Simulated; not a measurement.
# Optical spectrum of RbZnCl3 (model structure), level by level

Aim: to see which settings the spectrum of RbZnCl3 (model structure) depends on, and what each costs. The structure is a model built here, which may or may not match a known phase. It was built so: All Cd replaced by Zn and Cs replaced by Rb in the Pm-3m structure of CsCdCl3.

Main program and level: unnamed code; DFT, PBE, plane-wave PAW, default files, scalar-relativistic, independent-particle optical response without local fields.

## 1. Starting point

The structure is cubic, space group Pm-3m (No. 221). Conventional cell: a = 4.890 Å, b = 4.890 Å, c = 4.890 Å, α = 90.00°, β = 90.00°, γ = 90.00°. Nearest to Rb lie 12 Cl at 3.46 Å. Nearest to Zn lie 6 Cl at 2.44 Å. Nearest to Cl lie 2 Zn at 2.44 Å and 4 Rb at 3.46 Å. All Cd replaced by Zn and Cs replaced by Rb in the Pm-3m structure of CsCdCl3. Farther neighbours and most contacts between anions are not listed.

## 2. Relaxation

The structure was built or cut out here, so it is relaxed before any spectrum is computed.

This step: DFT, PBE, plane-wave PAW, default files, scalar-relativistic, relaxation.

File input.yaml:

```yaml
crystal:
  lattice:
    - [4.88979827, 0.0, 0.0]
    - [0.0, 4.88979827, 0.0]
    - [0.0, 0.0, 4.88979827]
  atoms:
    - { symbol: Rb, position: [0.0, 0.0, 0.0] }
    - { symbol: Zn, position: [0.5, 0.5, 0.5] }
    - { symbol: Cl, position: [0.5, 0.5, 0.0] }
    - { symbol: Cl, position: [0.5, 0.0, 0.5] }
    - { symbol: Cl, position: [0.0, 0.5, 0.5] }
kpoints:
  mp_grid: { grid: [5, 5, 5] }
scf:
  occupations: { method: fermi_dirac, width: 0.05 }
hamiltonian:
  xc: pbe
  pseudopotentials: { kind: paw }
output:
  forces: true
  stress: true
relax:
  f_tol: 0.02
  max_steps: 50
  cell: {}
```

Run with:

```console
dft run input.yaml --threads 2 --pin off --max-ram 5120MiB --backend cpu --events-out ev --progress --plain --runs-dir out
```

Numbers of over 12 decimals in the logs are rounded to 6 here.

The log of the run:

```text
Engine: dft, x86_64-unknown-linux-gnu
Pseudopotentials: kind: paw
Pseudopotential: Rb, paw, valence charge 9, recommended cutoff 420 eV (normal), Rb.paw
Pseudopotential: Zn, paw, valence charge 12, recommended cutoff 420 eV (normal), Zn.paw
Pseudopotential: Cl, paw, valence charge 7, recommended cutoff 420 eV (normal), Cl.paw
Functional definition: PBE
  parameter kappa = 0.804
[...]
F+E_penalty+E_count = -9831.99258103 eV   max|allowed force component| = 1.063e-29 eV/Å   (the final SCF, on the basis selected at the relaxed cell)
  cell:  # Å, volume = 125.5748 Å³
    - [5.007653, 0, 0]
    - [0, 5.007653, 0]
    - [0, 0, 5.007653]
  atoms:
    - { symbol: Rb, position: [0, 0, 0] }
    - { symbol: Zn, position: [0.5, 0.5, 0.5] }
    - { symbol: Cl, position: [0.5, 0.5, 0] }
    - { symbol: Cl, position: [0.5, 0, 0.5] }
    - { symbol: Cl, position: [0, 0.5, 0.5] }
[key lines of the parts left out:]
SCF converged after 7 iterations
Free energy (F): -9831.992581 eV
Fermi energy:    3.661943 eV
P = ⅓ Tr σ = 0.0054 GPa (0.054 kbar)
```

Wall time 4.3 s (2 threads of Intel Xeon Platinum 8488C (Sapphire Rapids), shared host); peak memory 0.44 GiB; 8 s of CPU time.

Step by step:

| step | energy less that of the first step (eV) | largest force component (eV/Å) | pressure (GPa) | volume (Å³) |
| --- | --- | --- | --- | --- |
| 1 | 0.0000 | 0.0000 | 2.98 | 116.92 |
| 2 | -0.0639 | 0.0000 | 1.02 | 122.22 |
| 3 | -0.0738 | 0.0000 | 0.12 | 125.18 |
| 4 | -0.0739 | 0.0000 | 0.01 | 125.57 |
| 5* | -0.0753 | 0.0000 | 0.01 | 125.57 |

Relaxation steps marked * repeat the geometry before them on a plane-wave basis chosen anew for their cell, so energy and pressure can jump there.

The run keeps the 48 symmetry operations that it works with, so distortions that break them were not tested.

| conventional cell, symmetrised | before | after | change |
| --- | --- | --- | --- |
| a (Å) | 4.890 | 5.008 | +2.4 % |
| b (Å) | 4.890 | 5.008 | +2.4 % |
| c (Å) | 4.890 | 5.008 | +2.4 % |
| volume (Å³/atom) | 23.38 | 25.11 | +7.4 % |

The relaxed structure:

```cif
data_structure
_symmetry_space_group_name_H-M 'P 1'
_symmetry_Int_Tables_number 1
_cell_length_a 5.0077
_cell_length_b 5.0077
_cell_length_c 5.0077
_cell_angle_alpha 90.000
_cell_angle_beta 90.000
_cell_angle_gamma 90.000
_cell_volume 125.57
loop_
_atom_site_label
_atom_site_type_symbol
_atom_site_fract_x
_atom_site_fract_y
_atom_site_fract_z
_atom_site_occupancy
Rb1 Rb 0.00000 0.00000 0.00000 1
Zn2 Zn 0.50000 0.50000 0.50000 1
Cl3 Cl 0.50000 0.50000 0.00000 1
Cl4 Cl 0.50000 0.00000 0.50000 1
Cl5 Cl 0.00000 0.50000 0.50000 1
```

The relaxation ends with a pressure of 0.01 GPa.

## 3. Spectrum

With the density converged, the vertical transitions are summed over the zone.

This step: DFT, PBE, plane-wave PAW, default files, scalar-relativistic, independent-particle optical response without local fields.

File input.yaml:

```yaml
crystal:
  lattice:
    - [5.0076525969, 0.0, 0.0]
    - [0.0, 5.0076525969, 0.0]
    - [0.0, 0.0, 5.0076525969]
  atoms:
    - { symbol: Rb, position: [0.0, 0.0, 0.0] }
    - { symbol: Zn, position: [0.5, 0.5, 0.5] }
    - { symbol: Cl, position: [0.5, 0.5, 0.0] }
    - { symbol: Cl, position: [0.5, 0.0, 0.5] }
    - { symbol: Cl, position: [0.0, 0.5, 0.5] }
kpoints:
  mp_grid: { grid: [5, 5, 5] }
scf:
  occupations: { method: fixed }
hamiltonian:
  xc: pbe
  pseudopotentials: { kind: paw }
output:
  optics:
    e_range: [0, 40]
    de: 0.05
    sigma: 0.1
    nscf_kmesh: { grid: [6, 6, 6] }
    bands: auto
```

The log of the run:

```text
[...]
Crystal: 5 atoms, lattice volume = 125.575 Å³
Basis set: ecut = 420 eV, 2517 PW (Γ)
Bands: 26, of which v1, the nominal top of the filled ones, is band 21 counted from 1 (20 counted from 0)
[...]
k-points: 10 of 125
[...]
SCF 1 converged in 9 iterations: F = -9831.992665 eV  dr2 = 2.32e-12
[...]
SCF converged after 9 iterations
Free energy (F): -9831.992665 eV
[...]
Fermi energy:    2.827962 eV
[...]
(head of the table of spectra)
# eps_inf(xx yy zz) = 3.885844 3.885844 3.885844
# eps_inf_bands = all
# eps_inf_summed_bands(xx yy zz) = 3.864847 3.864847 3.864847
# eps_inf_completed(xx yy zz) = 3.885844 3.885844 3.885844
# k_sum = mesh_cells
# eps2_relative_error = 0.0006
# eps_inf_relative_error = 0.0038
# f_sum_n_eff(xx yy zz) = 29.654787 29.654787 29.654787 of n_electrons = 42.000000
# f_sum_n_eff_momentum_only(xx yy zz) = 36.271086 36.271086 36.271086
# n_bands = 101
# n_bands_set_by = photon_energy
# valid_up_to_ev = 38.051278
# evaluated_top_ev = 64.650000
# all_electron_strengths = true
# band_completion = completed
# lanczos_steps = 6
# wanted_up_to_ev = 27.917338
# change_inside_cells = 0.0003 (estimated)
```

It took 32 s on 2 threads; peak memory 1 GiB; 64 s of CPU time.

Read-outs, printed or worked out from the files:

- electronic dielectric constant ε∞, mean over x, y and z (by symmetry where fewer were run): 3.886
- absorption onset, first axis (α over 10⁴ cm⁻¹, or the direct gap if that lies higher): 1.846 eV
- main peak of Im epsilon, first axis: 9.337 eV
- centre of weight of the strongest loss peak in the window: 22.27 eV
- photocurrent from vertical transitions in a film 500 nm thick on a perfect mirror (two passes), AM1.5G, no front reflection, all carriers collected: 17.83 mA/cm²
- least direct gap on the mesh: 1.809 eV
- bands summed: 101
- spectra valid up to: 38.05 eV
- program's estimate of the k-sum error in Im epsilon: 0.06 %
- electrons in the f-sum: 29.65

The Im ε, any direction has structure finer than the step of the table below, so its rows give means over 1 eV, whole bins alone (the curve runs from 0 to 30.8 eV). Peaks (eV: height): 5.6: 2.84, 9.3: 5.15, 11.9: 3.72, 17.5: 2.19.

The Im ε, any direction by photon energy; means over each step:

| photon energy (eV) | Im ε, any direction |
| --- | --- |
| 1 | 0 |
| 2 | 0.386 |
| 3 | 0.732 |
| 4 | 0.870 |
| 5 | 2.20 |
| 6 | 2.47 |
| 7 | 2.44 |
| 8 | 3.51 |
| 9 | 4.40 |
| 10 | 3.38 |
| 11 | 2.60 |
| 12 | 3.23 |
| 13 | 1.93 |
| 14 | 1.35 |
| 15 | 1.35 |
| 16 | 1.70 |
| 17 | 2.01 |
| 18 | 1.70 |
| 19 | 1.11 |
| 20 | 0.920 |
| 21 | 0.492 |
| 22 | 0.396 |
| 23 | 0.285 |
| 24 | 0.301 |
| 25 | 0.326 |
| 26 | 0.196 |
| 27 | 0.190 |
| 28 | 0.122 |
| 29 | 0.0979 |
| 30 | 0.106 |

## 4. One more variant

In this try the input is made faulty on purpose, to show what that does.

Edit input.yaml of step 3 so:

```diff
@@ -15,2 +15,4 @@
   occupations: { method: fixed }
+  n_extra_bands: 2
+  max_iter: 60
 hamiltonian:
@@ -24,2 +26,2 @@
     nscf_kmesh: { grid: [6, 6, 6] }
-    bands: auto
+    bands: scf
```

The log of the run:

```text
[...]
Crystal: 5 atoms, lattice volume = 125.575 Å³
Basis set: ecut = 420 eV, 2517 PW (Γ)
Bands: 23, of which v1, the nominal top of the filled ones, is band 21 counted from 1 (20 counted from 0)
Symmetry: 48 space group operations
[...]
k-points: 10 of 125
[...]
SCF iter   1: F=—  HF=-9831.992843 eV  |F-HF|=—  |Δ(HF+E_count)|=         —  Δρ=3.93e-4  dr2=1.06e-4  ethr=1.77e-3  ⟨swp⟩=5.7  Hψ=1113  notcnv=0
[...]
SCF iter   9: F=-9831.992665 eV  HF=-9831.992665 eV  |F-HF|=5.46e-12  |Δ(HF+E_count)|=  6.18e-11  Δρ=4.48e-8  dr2=4.07e-12  ethr=1.00e-12  ⟨swp⟩=1.8  Hψ=678  notcnv=0
SCF 1 converged in 9 iterations: F = -9831.992665 eV  dr2 = 4.07e-12
[...]
NSCF: frozen V_eff on 20 k-points
SCF converged after 9 iterations
Free energy (F): -9831.992665 eV
[...]
Internal energy: -9831.992665 eV  (E = F + TS)
E sigma→0 (E₀):  -9831.992665 eV
Fermi energy:    2.827962 eV
[...]
--- Band table (eV; the first three rows and the last of 10) ---
  k-point 0: bands = [... 17 lower, 2.1790, 2.4909, 2.4909, 2.4909, 4.2994, 8.7404]
  k-point 1: bands = [... 17 lower, 2.1199, 2.1199, 2.4176, 2.4176, 5.1760, 9.2559]
  k-point 2: bands = [... 17 lower, 2.0155, 2.0155, 2.3063, 2.3063, 6.7367, 10.3275]
  k-point 9: bands = [... 17 lower, 2.4512, 2.8181, 2.8181, 2.8280, 8.6652, 9.6703]
```

The job ended after 10 s (2 threads; peak memory 0.57 GiB; 20 s of CPU time).

The run finished. A setting was moved off its sound value on purpose, so it serves as a test and not as the result.

The fault put into the input: too few empty bands for the window (output.optics.bands = "scf" and scf.n_extra_bands = 2).

The base run's input doesn't have this fault.

ε∞ goes from 3.89 to 2.34, the least direct gap stays at 1.81 eV and the onset goes from 1.85 to 1.83 eV, in 32 % of the base run's time. This run lacks the estimate for the higher bands; the summed bands alone gave 3.86 in the other.

The runs together. Im ε against photon energy; read off at these points:

| photon energy (eV) | sound run | this run |
| --- | --- | --- |
| 1.0 | 0 | 0 |
| 2.0 | 0.497 | 0.495 |
| 3.0 | 0.732 | 0.733 |
| 4.0 | 0.839 | 0.838 |
| 5.0 | 2.30 | 2.31 |
| 5.6 | 2.84 | 2.85 |
| 6.0 | 2.45 | - |
| 7.0 | 2.44 | - |
| 8.0 | 3.53 | - |
| 8.5 | 4.33 | - |
| 9.0 | 4.12 | - |
| 9.3 | 5.15 | - |
| 10.0 | 3.62 | - |
| 11.0 | 2.84 | - |
| 12.0 | 3.65 | - |
| 13.0 | 1.96 | - |
| 14.0 | 1.26 | - |
| 15.0 | 1.36 | - |
| 16.0 | 1.71 | - |
| 17.0 | 1.87 | - |
| 17.5 | 2.19 | - |
| 18.0 | 1.52 | - |
| 19.0 | 0.954 | - |
| 20.0 | 1.04 | - |
| 21.0 | 0.515 | - |
| 22.0 | 0.465 | - |
| 23.0 | 0.285 | - |
| 24.0 | 0.321 | - |
| 25.0 | 0.322 | - |
| 26.0 | 0.162 | - |
| 27.0 | 0.181 | - |
| 28.0 | 0.117 | - |
| 29.0 | 0.0963 | - |
| 30.0 | 0.105 | - |

## 5. Static response, r2SCAN

A static field by perturbation theory: the induced potential is included, and the Born charges come with it.

This step: DFT, r2SCAN, plane-wave PAW, default files, scalar-relativistic, static field response by perturbation theory with local fields.

input.yaml, the sections that differ from step 4:

```yaml
scf:
  occupations: { method: fixed }
hamiltonian:
  xc: r2scan
  pseudopotentials: { kind: paw }
dielectric: {}
# crystal, kpoints: as in step 4
# output: removed
```

The log of the run:

```text
[...]
Crystal: 5 atoms, lattice volume = 125.575 Å³
Basis set: ecut = 500 eV, 3191 PW (Γ), exchange–correlation on 160×160×160 points (64 copies of the dense FFT grid, shifted against one another)
Bands: 26, of which v1, the nominal top of the filled ones, is band 21 counted from 1 (20 counted from 0)
[...]
k-points: 18 of 125 (irreducible under 8 space group operations, time reversal used)
[...]
SCF 1 converged in 9 iterations: F = -9862.774359 eV  dr2 = 3.78e-11
[...]
DFPT response loops at Γ: preconditioner auto → Resta (q_TF=auto, 2.273 Å⁻¹)  ε∞=5.3 (no band partly filled); β = 1.00, the filter's whole step (`scf.mixing.beta` (0.50) is not read by the response loops at its default; to damp them type it under 1.00, their step now; it binds the ground state too); Broyden in place of MSR1
[...]
Bands: 22, of which v1, the nominal top of the filled ones, is band 21 counted from 1 (20 counted from 0)
k-points: 10 of 216
[...]
SCF 1 converged in 4 iterations: F = -9862.749333 eV  dr2 = 7.80e-9
DFPT response loops at Γ: preconditioner auto → none (the input reference at scf.mixing.eps_inf says where Resta's filter doesn't serve); β = 0.50; Broyden in place of MSR1
SCF converged after 9 iterations
Free energy (F): -9862.774359 eV
[...]
Fermi energy:    2.434280 eV
[...]
ε∞ (high-frequency dielectric tensor):
[...]
solved inside a basis spanned on kpoints, on 6×6×6 k-points, its susceptibility summed on 10×10×10: ε∞ is read to err by 1.0e-2, Z* by 1.3e-2 e (field_mesh: kpoints solves on kpoints); Z* is corrected for what the basis lacks
```

Elapsed: 55 s, on 2 threads; peak memory 1.4 GiB; 1.8 min of CPU time.

This step gave:

| Item | Value |
| --- | --- |
| electronic dielectric constant ε∞, mean over x, y and z (by symmetry where fewer were run) | 3.294 |

ε∞ with local fields:

```
3.29 0.00 0.00
0.00 3.29 0.00
0.00 0.00 3.29
```

Diagonal elements. Born, by row:

| atom | Z*xx (e) | Z*yy (e) | Z*zz (e) |
| --- | --- | --- | --- |
| Rb1 | 1.257 | 1.257 | 1.257 |
| Zn2 | 2.845 | 2.845 | 2.845 |
| Cl3 | -0.842 | -0.842 | -2.418 |
| Cl4 | -0.842 | -2.418 | -0.842 |
| Cl5 | -2.418 | -0.842 | -0.842 |

The ε∞ with local fields is isotropic, 3.29.

## 6. All-electron LAPW

An all-electron basis checks the pseudopotential approximation; it sums at mesh points, without interpolation.

This step: DFT, PBE, all-electron LAPW, scalar-relativistic, independent-particle optical response without local fields.

Edit input.yaml of step 5 so:

```diff
@@ -16,4 +16,10 @@
 hamiltonian:
-  xc: r2scan
-  pseudopotentials: { kind: paw }
-dielectric: {}
+  xc: pbe
+  pseudopotentials: { kind: all_electron, lapw: {} }
+output:
+  optics:
+    e_range: [0, 20]
+    de: 0.05
+    sigma: 0.1
+    nscf_kmesh: { grid: [8, 8, 8] }
+    bands: { spectra_wanted_up_to: 20 }
```

The log of the run:

```text
[...]
Crystal: 5 atoms, lattice volume = 125.575 Å³
Basis set: ecut = 288.199758 eV, 1365 PW (Γ), exchange–correlation at level 2
Bands: 56, of which v1, the nominal top of the filled ones, is band 46 counted from 1 (45 counted from 0)
[...]
k-points: 10 of 125
[...]
SCF 1 converged in 13 iterations: F = -167676.855898 eV  dr2 = 2.56e-12
[...]
SCF converged after 13 iterations
Free energy (F): -167676.855898 eV
[...]
Fermi energy:    3.945620 eV
[...]
(head of the table of spectra)
# eps_inf(xx yy zz) = 3.861388 3.861388 3.861388
# eps_inf_bands = summed_not_served
# eps_inf_summed_bands(xx yy zz) = 3.861388 3.861388 3.861388
# eps_inf_relative_error = 0.0024
# f_sum_n_eff(xx yy zz) = 32.713867 32.713867 32.713867 of n_electrons = 92.000000
# n_bands = 113
# n_bands_set_by = photon_energy
# valid_up_to_ev = 33.671353
# evaluated_top_ev = 326.550000
```

Run time: 61 s. Hardware: 2 threads; peak memory 0.75 GiB.

This step gave:

| Property | Result |
| --- | --- |
| electronic dielectric constant ε∞, mean over x, y and z (by symmetry where fewer were run) | 3.861 |
| least direct gap on the mesh | 1.810 eV |
| bands summed | 113 |
| spectra valid up to | 33.67 eV |
| electrons in the f-sum | 32.71 |

The sum runs over mesh points 0.16 Å⁻¹ apart with no interpolation, so peaks are partly noise of the mesh and static values carry its error.

(Continued in part 2 of 2.)

[Logs are printed without paths, hosts, clocks, repeated set-up lines and the standing remarks that a program may print on its own settings, such as how far it seeks lower states.]

[Hosts, paths, dates, database ids (printed as entryN), source tags and the programs' standing remarks are cut or masked in the printed files.]
